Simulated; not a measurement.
# Angle-resolved view of four-layer GeS, part 3 of 3

How far below the vacuum do the levels of four-layer GeS lie, and where along the normal do they sit?

DFT, LDA, plane-wave PAW, default files, scalar-relativistic.

So far, upper vacuum level less the lowest empty level (Kohn–Sham affinity) (eV): step 3 (relaxation) 3.91; step 4 (layer-resolved bands, DOS and potential) 4.07.

### 5. Maps in the surface zone

Analysers record intensity over the zone at fixed energy, so the same weights are taken on a square grid of wave vectors.

input.yaml

```yaml
crystal:
  lattice:
    - [3.86175071, 0.0, 0.0]
    - [0.0, 3.868237908, 0.0]
    - [0.0, 0.0, 34.0573463827]
  atoms:
    - { symbol: Ge, position: [0.75, 0.0, 0.7576579449] }
    - { symbol: S, position: [0.25, 0.5, 0.7555337305] }
    - { symbol: S, position: [0.75, 0.0, 0.6893704129] }
    - { symbol: Ge, position: [0.25, 0.5, 0.6869283669] }
    - { symbol: Ge, position: [0.75, 0.5, 0.61020876] }
    - { symbol: S, position: [0.25, 0.0, 0.606701395] }
    - { symbol: S, position: [0.75, 0.5, 0.5416201056] }
    - { symbol: Ge, position: [0.25, 0.0, 0.5381177317] }
    - { symbol: Ge, position: [0.75, 0.0, 0.4618822683] }
    - { symbol: S, position: [0.25, 0.5, 0.4583798944] }
    - { symbol: S, position: [0.75, 0.0, 0.393298605] }
    - { symbol: Ge, position: [0.25, 0.5, 0.38979124] }
    - { symbol: Ge, position: [0.75, 0.5, 0.3130716331] }
    - { symbol: S, position: [0.25, 0.0, 0.3106295871] }
    - { symbol: S, position: [0.75, 0.5, 0.2444662695] }
    - { symbol: Ge, position: [0.25, 0.0, 0.2423420551] }
kpoints:
  mp_grid: { grid: [8, 8, 1] }
scf:
  occupations: { method: fermi_dirac, width: 0.02 }
  n_extra_bands: 17
hamiltonian:
  xc: lda
  pseudopotentials: { kind: paw }
output:
  forces: true
  write_potential: true
  volumetric_format: []
  eigenstates:
    kpoints:
      - [0.3798517, 0.37881, 0.0]
      - [0.4315308, 0.37881, 0.0]
      - [0.4832098, 0.37881, 0.0]
      - [-0.4651112, 0.37881, 0.0]
      - [-0.4134322, 0.37881, 0.0]
      - [-0.3617532, 0.37881, 0.0]
      # [... 161 more points ...]
      - [-0.051679, 0.0, 0.0]
      - [0.0, 0.0, 0.0]
    e_range: [-3.0, 1.5]
    unfold:
      supercell_matrix: [[1, 0, 0], [0, 1, 0], [0, 0, 1]]
      layers:
        axis: 3
        edges: [0.124893, 0.351431, 0.39091, 0.60909, 0.648568, 0.875105]
```

Run with:

```bash
$ dft run input.yaml --threads 4 --pin off --max-ram 14336MiB --backend cpu --events-out ev --progress --plain --runs-dir out
```

Wall time 2.3 min (4 threads of Intel Xeon at 2.70GHz, shared host); peak memory 3.9 GiB; 9.1 min of CPU time.

This step gave:

```
upper vacuum level less the lowest empty level (Kohn–Sham affinity) : 3.935 eV
```

A(k, E = -0.30 eV), top over kx and ky. Zero: valence-band maximum; centre [0, 0, 0]; axes [1, 0, 0], [0, 1, 0].

Ten even steps from '0' (0.01 eV⁻¹) to '9' (3.27 eV⁻¹):
```
0000000001054501000000000
0000000000156510000000000
0000000000121210000000000
0000000000123210000000000
0000000000055500000000000
0000000001054501000000000
0000000021056501200000000
0000000320011100230000000
0000002200000000022000000
1000010000000000000100001
0010000000000000000000100
6211365200000000025631126
3913833300000000033383193
6211365200000000025631126
0010000000000000000000100
1000010000000000000100001
0000002200000000022000000
0000000320011100230000000
0000000021056501200000000
0000000001054501000000000
0000000000055500000000000
0000000000123210000000000
0000000000121210000000000
0000000000156510000000000
0000000001054501000000000
```
Columns: kx (Å⁻¹) from -1.01 to 1.01; rows upwards: ky (Å⁻¹) from -1.01 to 1.01.

A(k, E = -0.80 eV), top over kx and ky. Zero: valence-band maximum; centre [0, 0, 0]; axes [1, 0, 0], [0, 1, 0].

Values in eV⁻¹, 12 rows by 16 columns, each cell a mean:
```
0.04 0.03 0.03 0.04 0.17 1.21 1.90 1.48 1.48 1.90 1.21 0.17 0.04 0.03 0.03 0.04
0.03 0.03 0.03 0.03 0.06 0.75 1.91 2.57 2.57 1.91 0.75 0.06 0.03 0.03 0.03 0.03
0.04 0.03 0.04 0.09 0.56 1.15 2.14 0.94 0.94 2.14 1.15 0.56 0.09 0.04 0.03 0.04
0.45 0.12 0.23 0.91 1.09 0.80 2.64 1.07 1.07 2.64 0.80 1.09 0.91 0.23 0.12 0.45
1.31 1.36 1.68 1.53 1.26 3.01 3.26 1.90 1.90 3.26 3.01 1.26 1.53 1.68 1.36 1.31
1.55 2.51 2.07 1.49 1.44 2.51 2.22 1.42 1.42 2.22 2.51 1.44 1.49 2.07 2.51 1.55
1.55 2.51 2.07 1.49 1.44 2.51 2.22 1.42 1.42 2.22 2.51 1.44 1.49 2.07 2.51 1.55
1.31 1.36 1.68 1.53 1.26 3.01 3.26 1.90 1.90 3.26 3.01 1.26 1.53 1.68 1.36 1.31
0.45 0.12 0.23 0.91 1.09 0.80 2.64 1.07 1.07 2.64 0.80 1.09 0.91 0.23 0.12 0.45
0.04 0.03 0.04 0.09 0.56 1.15 2.14 0.94 0.94 2.14 1.15 0.56 0.09 0.04 0.03 0.04
0.03 0.03 0.03 0.03 0.06 0.75 1.91 2.57 2.57 1.91 0.75 0.06 0.03 0.03 0.03 0.03
0.04 0.03 0.03 0.04 0.17 1.21 1.90 1.48 1.48 1.90 1.21 0.17 0.04 0.03 0.03 0.04
```
Columns: kx (Å⁻¹) from -1.01 to 1.01; rows upwards: ky (Å⁻¹) from -1.01 to 1.01.

Levels are drawn here with a half width of 0.08 eV, so heights of A(k,E) don't compare between steps with other widths.

In the map at -0.30 eV the intensity peaks 0.92 Å⁻¹ from the map's centre (the map runs past the first zone), and 11 % of the points pass 30 % of that peak; the grid step of 0.08 Å⁻¹ is coarse against sharp contours.

### 6. Results

```yaml
ionisation_potential: 4.83 eV
electron_affinity_kohn_sham: 4.07 eV
```

The valence top of four-layer GeS lies 4.83 eV below the vacuum and the lowest empty level 4.07 eV. The scalar-relativistic gap is 0.27 eV wider than in the crystal as given, the usual direction, since the bands that disperse along the stacking narrow in few sheets; relaxation of the sheet may add to it. At 21.2 eV the valence spectrum has its highest listed peaks within 10.8 eV at 0.8 eV (S 3p), 2.1 eV (S 3p) and 3.5 eV (S 3p). At 1486.7 eV the valence spectrum has its highest listed peaks within 13 eV at 0.8 eV (mixed, S 3p leading), 2.0 eV (S 3p), 3.5 eV (mixed, S 3p leading), 7.9 eV (Ge 4s) and 12.6 eV (S 3s), and the deeper Ge 3d line at 24.6 eV is higher still (without the spin–orbit splitting that a measurement shows). The shell named is the one with most of the intensity, cross sections included, not always the one with most states there. In the main run, from 1486.7 eV towards hard X-rays the Ge 4s share grows by 21 points, as its cross section falls more slowly with photon energy than those of the shells it gains on. The structure comes from a computed Materials Project entry, not from a measurement. The in-plane lattice is the parent's, not this functional's own, and band edges are sensitive to such strain. Where the k-mesh misses a band edge that the path finds, ionisation potential and affinity are moved to the path's edges (step: bands). Semilocal functionals put filled localised shells such as Ge 3d too near the top of the filled states. The affinity uses the Kohn–Sham gap, which is too small, so the true affinity is lower and the true ionisation potential usually higher.

[Logs are printed without paths, hosts, clocks, repeated set-up lines and the standing remarks that a program may print on its own settings, such as how far it seeks lower states.]

[Hosts, paths, dates, database ids (printed as entryN), source tags and the programs' standing remarks are cut or masked in the printed files.]

[Maps of the electrostatic potential energy from the program leave out the sawtooth potential of an applied field or a dipole correction, so their vacuum need not be flat; work functions include it.]
